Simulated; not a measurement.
**Li2H2Pt (model structure): convergence and level of theory in optics**

Aim: to see which settings the spectrum of Li2H2Pt (model structure) depends on, and what each costs. The cell was made here by substitution or stacking, whether or not such a phase is known.

Main program and level: unnamed code; DFT, PBE, plane-wave PAW, default files, scalar-relativistic, independent-particle optical response without local fields.

Most raw output is cut from this account.

## 1. Set-up

The cell holds 5 atoms: 1 Pt, 2 Li and 2 H. Its edges and angles: a = 3.061 Å, b = 4.328 Å, c = 30.449 Å, α = 90.0°, β = 90.0°, γ = 45.0°. All Pd replaced by Pt in a single layer of Li2H2Pd. Vacuum lies along c. The height across the vacuum is the one that the program set for its solve, not the one typed.

## 2. Relaxation

The structure was built or cut out here, so it is relaxed before any spectrum is computed.

This step: DFT, PBE, plane-wave PAW, default files, scalar-relativistic, relaxation.

input.yaml

```yaml
crystal:
  lattice:
    - [3.06066886, 0.0, 0.0]
    - [3.06066886, 3.06066886, 0.0]
    - [0.0, 0.0, 19.34437535]
  atoms:
    - { symbol: Pt, position: [0.0, 0.0, 0.5] }
    - { symbol: Li, position: [0.0, 0.5, 0.42362588] }
    - { symbol: Li, position: [0.0, 0.5, 0.57637412] }
    - { symbol: H, position: [0.0, 0.0, 0.41406762] }
    - { symbol: H, position: [0.0, 0.0, 0.58593238] }
  periodic: [true, true, false]
kpoints:
  mp_grid: { grid: [12, 12, 1] }
scf:
  occupations: { method: fermi_dirac, width: 0.05 }
hamiltonian:
  xc: pbe
  pseudopotentials: { kind: paw }
output:
  forces: true
  stress: true
relax:
  f_tol: 0.02
  max_steps: 50
  cell: {}
```

Launch:

```console
> dft run input.yaml --threads 4 --pin off --max-ram 8192MiB --backend cpu --events-out ev --progress --plain --runs-dir out
```

Run time: 14 s. Hardware: 4 threads of Intel Xeon Platinum 8488C (Sapphire Rapids), shared host; peak memory 0.72 GiB.

With the open boundary the program solves in a cell lengthened to 30.4 Å along the normal; volumes below are of that cell.

Relaxation path:

```csv
step,energy less that of the first step (eV),largest force component (eV/Å),volume (Å³)
1,0.0000,0.2413,285.24
2,-0.0170,0.0894,287.86
3,-0.0242,0.0484,292.34
4,-0.0227,0.1070,304.04
5,-0.0282,0.0038,298.16
6,-0.0283,0.0010,299.13
7*,-0.0299,0.0010,299.13
```

Relaxation steps marked * repeat the geometry before them on a plane-wave basis chosen anew for their cell, so energy and pressure can jump there. Relaxation step 4 was tried and not accepted.

The run keeps the 16 symmetry operations that it works with, so distortions that break them were not tested.

```csv
cell as run,before,after,change
a (Å),3.061,3.134,+2.4 %
b (Å),4.328,4.433,+2.4 %
```

The atoms that moved most (Å, along periodic axes as changes of fractional coordinates times the final cell, across vacuum about the mean position):

```csv
atom,dx,dy,dz,length
Li2,0.000,0.000,0.117,0.117
Li3,0.000,0.000,-0.117,0.117
H5,0.000,0.000,0.012,0.012
H4,0.000,0.000,-0.012,0.012
```

The relaxed structure:

```xyz
5
Lattice="3.1343 0.0000 0.0000 3.1343 3.1343 0.0000 0.0000 0.0000 30.4492" Properties=species:S:1:pos:R:3
Pt    0.0000    0.0000    9.6722
Li    1.5672    1.5672    8.3114
Li    1.5672    1.5672   11.0330
H     0.0000    0.0000    7.9981
H     0.0000    0.0000   11.3463
```

The relaxation ends with a largest force component of 9.6e-4 eV/Å.

## 3. Spectrum

With the density converged, the vertical transitions are summed over the zone.

This step: DFT, PBE, plane-wave PAW, default files, scalar-relativistic, independent-particle optical response without local fields.

input.yaml

```yaml
crystal:
  lattice:
    - [3.1343043553, 0.0, 0.0]
    - [3.1343043553, 3.1343043553, 0.0]
    - [0.0, 0.0, 18.35]
  atoms:
    - { symbol: Pt, position: [0.0, 0.0, 0.5] }
    - { symbol: Li, position: [0.0, 0.5, 0.4258411826] }
    - { symbol: Li, position: [0.0, 0.5, 0.5741588174] }
    - { symbol: H, position: [0.0, 0.0, 0.4087687843] }
    - { symbol: H, position: [0.0, 0.0, 0.5912312157] }
kpoints:
  mp_grid: { grid: [16, 16, 1] }
scf:
  occupations: { method: fermi_dirac, width: 0.05 }
hamiltonian:
  xc: pbe
  pseudopotentials: { kind: paw }
output:
  optics:
    e_range: [0, 20]
    de: 0.05
    sigma: 0.05
    drude_damping: 0.03
    nscf_kmesh: { grid: [22, 22, 1] }
    bands: { spectra_wanted_up_to: 20 }
```

Wall time 40 s (4 threads); peak memory 1.9 GiB; 2.4 min of CPU time.

This step gave:

* strongest absorbance peak: 10.86 eV
* peak absorbance: 23.41 %
* bands summed: 85
* spectra valid up to: 28.75 eV
* program's estimate of the k-sum error in Im epsilon: 0.7 %
* electrons in the f-sum: 16.92

The absorbance of the free sheet, E ∥ x or y has structure finer than the step of the table below, so its rows give means over 0.5 eV, whole bins alone (the curve runs from 0.3 to 20 eV). Peaks (eV: height): 0.45: 14.1, 7.60: 10.9, 8.60: 8.43, 10.85: 23.4, 16.50: 7.29.

Table of absorbance of the free sheet, E ∥ x or y by photon energy; means over each step:

```csv
photon energy (eV),"absorbance of the free sheet, E ∥ x or y (%)"
1.0,4.71
1.5,2.09
2.0,0.835
2.5,0.557
3.0,0.754
3.5,1.03
4.0,2.26
4.5,1.66
5.0,1.70
5.5,1.92
6.0,2.31
6.5,2.05
7.0,3.17
7.5,7.42
8.0,6.19
8.5,7.34
9.0,5.23
9.5,5.90
10.0,7.10
10.5,8.87
11.0,15.3
11.5,8.02
12.0,4.76
12.5,4.91
13.0,5.01
13.5,4.50
14.0,4.83
14.5,4.07
15.0,4.60
15.5,5.96
16.0,6.12
16.5,6.72
17.0,5.24
17.5,4.14
18.0,3.57
18.5,3.10
19.0,3.25
19.5,3.31
```

## 4. Open boundary along the normal

A sheet's results per area should not hang on the cell's height; this step tests that.

Edit input.yaml of step 3 so:

```diff
@@ -11,2 +11,3 @@
     - { symbol: H, position: [0.0, 0.0, 0.5912312157] }
+  periodic: [true, true, false]
 kpoints:
```

The job ended after 79 s (4 threads; peak memory 3 GiB; 5.1 min of CPU time).

Numbers from this step:

| Quantity | Value |
| --- | --- |
| strongest absorbance peak | 10.90 eV |
| peak absorbance | 22.97 % |
| bands summed | 123 |
| spectra valid up to | 29.44 eV |
| electrons in the f-sum | 17.10 |

The absorbance of the free sheet has structure finer than the step of the table below, so its rows give means over 0.5 eV, whole bins alone (the curve runs from 0.3 to 20 eV). Peaks (eV: height): base run 0.45: 14.1, 7.60: 10.9, 8.60: 8.43, 10.85: 23.4, 16.50: 7.29; open boundary along the normal 0.45: 14.1, 7.60: 10.8, 10.90: 23.0, 11.30: 11.8, 16.20: 11.1.

The runs together. Absorbance of the free sheet against photon energy; means over each step:

```csv
photon energy (eV),base run (%),open boundary along the normal (%)
1.0,4.71,4.71
1.5,2.09,2.09
2.0,0.835,0.835
2.5,0.557,0.557
3.0,0.754,0.754
3.5,1.03,1.03
4.0,2.26,2.26
4.5,1.66,1.65
5.0,1.70,1.71
5.5,1.92,2.04
6.0,2.31,2.01
6.5,2.05,2.30
7.0,3.17,3.14
7.5,7.42,7.41
8.0,6.19,6.21
8.5,7.34,7.33
9.0,5.23,5.23
9.5,5.90,5.67
10.0,7.10,7.07
10.5,8.87,10.1
11.0,15.3,14.4
11.5,8.02,7.52
12.0,4.76,5.33
12.5,4.91,4.98
13.0,5.01,4.66
13.5,4.50,4.41
14.0,4.83,5.26
14.5,4.07,4.16
15.0,4.60,4.74
15.5,5.96,5.33
16.0,6.12,6.68
16.5,6.72,6.33
17.0,5.24,4.82
17.5,4.14,4.36
18.0,3.57,3.87
18.5,3.10,3.33
19.0,3.25,3.39
19.5,3.31,3.12
```

The strongest peak stays at 10.9 eV, at 2.0 times the base run's time.

## 5. Spin-orbit coupling

Spin-orbit coupling splits p, d and f bands, most on heavy atoms, and doubles the states to solve for.

This step: DFT, PBE, plane-wave PAW, default files, with spin-orbit coupling, independent-particle optical response without local fields.

Edit input.yaml of step 4 so:

```diff
@@ -11,3 +11,2 @@
     - { symbol: H, position: [0.0, 0.0, 0.5912312157] }
-  periodic: [true, true, false]
 kpoints:
@@ -18,3 +17,6 @@
   xc: pbe
-  pseudopotentials: { kind: paw }
+  pseudopotentials: { kind: paw_fr }
+magnetization:
+  noncollinear: true
+  spin_orbit: true
 output:
```

Elapsed: 9.9 min, on 4 threads; peak memory 3.6 GiB; 25 min of CPU time.

Numbers from this step:

| Property | Result |
| --- | --- |
| strongest absorbance peak | 10.68 eV |
| peak absorbance | 19.08 % |
| bands summed | 169 |
| spectra valid up to | 28.63 eV |
| program's estimate of the k-sum error in Im epsilon | 0.91 % |
| electrons in the f-sum | 16.90 |

The absorbance of the free sheet has structure finer than the step of the table below, so its rows give means over 1 eV, whole bins alone (the curve runs from 0.3 to 20 eV). Peaks (eV: height): base run 0.5: 14.1, 7.6: 10.9, 8.6: 8.43, 10.8: 23.4, 16.5: 7.29; spin-orbit coupling 0.9: 9.17, 7.7: 12.0, 10.2: 9.90, 10.7: 18.7, 11.2: 13.2, 16.2: 7.36.

The runs together. Absorbance of the free sheet against photon energy; means over each step:

```csv
photon energy (eV),base run (%),spin-orbit coupling (%)
1,5.02,5.66
2,0.934,1.19
3,0.751,0.945
4,1.86,1.97
5,1.63,2.01
6,2.17,2.39
7,3.55,3.25
8,7.16,7.32
9,5.93,5.81
10,7.13,7.66
11,12.5,11.4
12,5.12,5.66
13,4.91,5.06
14,4.65,4.68
15,4.67,4.64
16,6.36,6.12
17,5.35,5.39
18,3.53,3.50
19,3.20,3.23
```

The strongest peak goes from 10.9 to 10.7 eV, at 15 times the base run's time.

## 6. One more variant

In this try the input is made faulty on purpose, to show what that does.

This step: DFT, PBE, plane-wave PAW, default files, scalar-relativistic, independent-particle optical response without local fields.

Edit input.yaml of step 5 so:

```diff
@@ -15,8 +15,6 @@
   occupations: { method: fermi_dirac, width: 0.05 }
+  max_iter: 60
 hamiltonian:
   xc: pbe
-  pseudopotentials: { kind: paw_fr }
-magnetization:
-  noncollinear: true
-  spin_orbit: true
+  pseudopotentials: { kind: paw }
 output:
@@ -25,3 +23,3 @@
     de: 0.05
-    sigma: 0.05
+    sigma: "0.1 ev"
     drude_damping: 0.03
```

The job ended after 0.03 s (4 threads; peak memory 0.03 GiB).

The run ended with an error.

The program's message: “Error: YAML parse error: error: line 24 column 12: unknown unit factor `ev` — a unit is read by its exact case: `eV` is a unit here, `ev` is not”

The change that led to it: output.optics.sigma = "0.1 ev".

The cure is to go back to the base run's input.

## 7. Biaxial strain, x +2.0 %, y +2.0 %

How does the response follow a deformation of the cell?

Edit input.yaml of step 6 so:

```diff
@@ -2,4 +2,4 @@
   lattice:
-    - [3.1343043553, 0.0, 0.0]
-    - [3.1343043553, 3.1343043553, 0.0]
+    - [3.1969904424, 0.0, 0.0]
+    - [3.1969904424, 3.1969904424, 0.0]
     - [0.0, 0.0, 18.35]
@@ -12,6 +12,5 @@
 kpoints:
-  mp_grid: { grid: [16, 16, 1] }
+  mp_grid: { grid: [15, 15, 1] }
 scf:
   occupations: { method: fermi_dirac, width: 0.05 }
-  max_iter: 60
 hamiltonian:
@@ -23,3 +22,3 @@
     de: 0.05
-    sigma: "0.1 ev"
+    sigma: 0.05
     drude_damping: 0.03
```

Elapsed: 43 s, on 4 threads; peak memory 1.9 GiB; 2.7 min of CPU time.

Numbers from this step:

* strongest absorbance peak: 10.67 eV
* peak absorbance: 23.90 %
* bands summed: 88
* spectra valid up to: 29.44 eV
* program's estimate of the k-sum error in Im epsilon: 0.53 %
* electrons in the f-sum: 16.92

The atoms keep their fractional positions in the strained cell; they aren't relaxed.

The absorbance of the free sheet has structure finer than the step of the table below, so its rows give means over 1 eV, whole bins alone (the curve runs from 0.3 to 20 eV). Peaks (eV: height): base run 0.5: 14.1, 7.6: 10.9, 8.6: 8.43, 10.8: 23.4, 16.5: 7.29; biaxial strain, x +2.0 %, y +2.0 % 0.6: 14.5, 7.4: 11.5, 8.4: 8.67, 10.7: 23.5, 15.7: 6.94.

The runs together. Table of absorbance of the free sheet by photon energy; means over each step:

```csv
photon energy (eV),base run (%),"biaxial strain, x +2.0 %, y +2.0 % (%)"
1,5.02,6.14
2,0.934,0.966
3,0.751,0.821
4,1.86,1.71
5,1.63,1.55
6,2.17,2.09
7,3.55,4.60
8,7.16,6.75
9,5.93,5.44
10,7.13,7.70
11,12.5,10.9
12,5.12,4.61
13,4.91,4.68
14,4.65,4.11
15,4.67,5.13
16,6.36,5.96
17,5.35,4.28
18,3.53,3.15
19,3.20,3.17
```

The strongest peak goes from 10.9 to 10.7 eV, at about the same cost.

## 8. Line width, 0.3 eV

Only the lines' width or shape changes, not the transitions.

Edit input.yaml of step 7 so:

```diff
@@ -2,4 +2,4 @@
   lattice:
-    - [3.1969904424, 0.0, 0.0]
-    - [3.1969904424, 3.1969904424, 0.0]
+    - [3.1343043553, 0.0, 0.0]
+    - [3.1343043553, 3.1343043553, 0.0]
     - [0.0, 0.0, 18.35]
@@ -12,3 +12,3 @@
 kpoints:
-  mp_grid: { grid: [15, 15, 1] }
+  mp_grid: { grid: [16, 16, 1] }
 scf:
@@ -22,3 +22,3 @@
     de: 0.05
-    sigma: 0.05
+    sigma: 0.3
     drude_damping: 0.03
```

Elapsed: 35 s, on 4 threads; peak memory 1.9 GiB; 2.3 min of CPU time.

This step gave:

- strongest absorbance peak: 10.90 eV
- peak absorbance: 14.97 %
- bands summed: 89
- spectra valid up to: 29.17 eV
- program's estimate of the k-sum error in Im epsilon: 0.02 %
- electrons in the f-sum: 17.27

The absorbance of the free sheet has structure finer than the step of the table below, so its rows give means over 0.5 eV, whole bins alone (the curve runs from 0.3 to 20 eV). Peaks (eV: height): base run 0.45: 14.1, 7.60: 10.9, 8.60: 8.43, 10.85: 23.4, 16.50: 7.29; line width, 0.3 eV 0.50: 11.0, 7.65: 7.58, 10.90: 15.0, 16.35: 6.71.

The runs together. The absorbance of the free sheet by photon energy; means over each step:

```csv
photon energy (eV),base run (%),"line width, 0.3 eV (%)"
1.0,4.71,5.56
1.5,2.09,2.52
2.0,0.835,0.953
2.5,0.557,0.609
3.0,0.754,0.751
3.5,1.03,1.17
4.0,2.26,2.02
4.5,1.66,1.74
5.0,1.70,1.67
5.5,1.92,1.98
6.0,2.31,2.25
6.5,2.05,2.18
7.0,3.17,3.47
7.5,7.42,6.69
8.0,6.19,6.71
8.5,7.34,6.83
9.0,5.23,5.66
9.5,5.90,5.96
10.0,7.10,7.16
10.5,8.87,10.3
11.0,15.3,13.8
11.5,8.02,8.34
12.0,4.76,5.03
12.5,4.91,4.92
13.0,5.01,4.96
13.5,4.50,4.63
14.0,4.83,4.70
14.5,4.07,4.18
15.0,4.60,4.67
15.5,5.96,5.77
16.0,6.12,6.26
16.5,6.72,6.50
17.0,5.24,5.30
17.5,4.14,4.21
18.0,3.57,3.55
18.5,3.10,3.19
19.0,3.25,3.22
19.5,3.31,3.43
```

The strongest peak stays at 10.9 eV, at about the same cost.

## 9. Cost and result

Missteps, static runs and runs along another axis are left out of this table.

Times are for 4 threads of Intel Xeon Platinum 8488C (Sapphire Rapids), shared host. The series side by side:

```csv
no.,run,strongest absorbance peak (eV),time,memory (GiB)
1,spectrum,10.86,40 s,1.9
2,open boundary along the normal,10.90,79 s,3.0
3,spin-orbit coupling,10.68,9.9 min,3.6
4,"biaxial strain, x +2.0 %, y +2.0 %",10.67,43 s,1.9
5,"line width, 0.3 eV",10.90,35 s,1.9
```

## 10. Summary of results

| Quantity | Value |
| --- | --- |
| strongest absorbance peak | 10.9 eV |
| peak absorbance | 23.4 % |

In the base run the highest peak of the absorbance, the carriers’ rise at the lowest energies apart, is 23.4 % of normally incident light, at 10.86 eV (E ∥ x, up to 20 eV). The carriers' damping of 0.03 eV is typed, not computed; it shapes the response at the lowest energies. Spin-orbit coupling is left out of the base run although heavy atoms are present. In the base run the cell is 18.4 Å high, and the in-plane polarisability is (ε − 1) times that height over 4π; a run in another cell uses its own height. The Fermi-Dirac width of 0.05 eV acts as an electron temperature of 580 K in the carriers' term.

[Logs are printed without paths, hosts, clocks, repeated set-up lines and the standing remarks that a program may print on its own settings, such as how far it seeks lower states.]

[Hosts, paths, dates, database ids (printed as entryN), source tags and the programs' standing remarks are cut or masked in the printed files.]
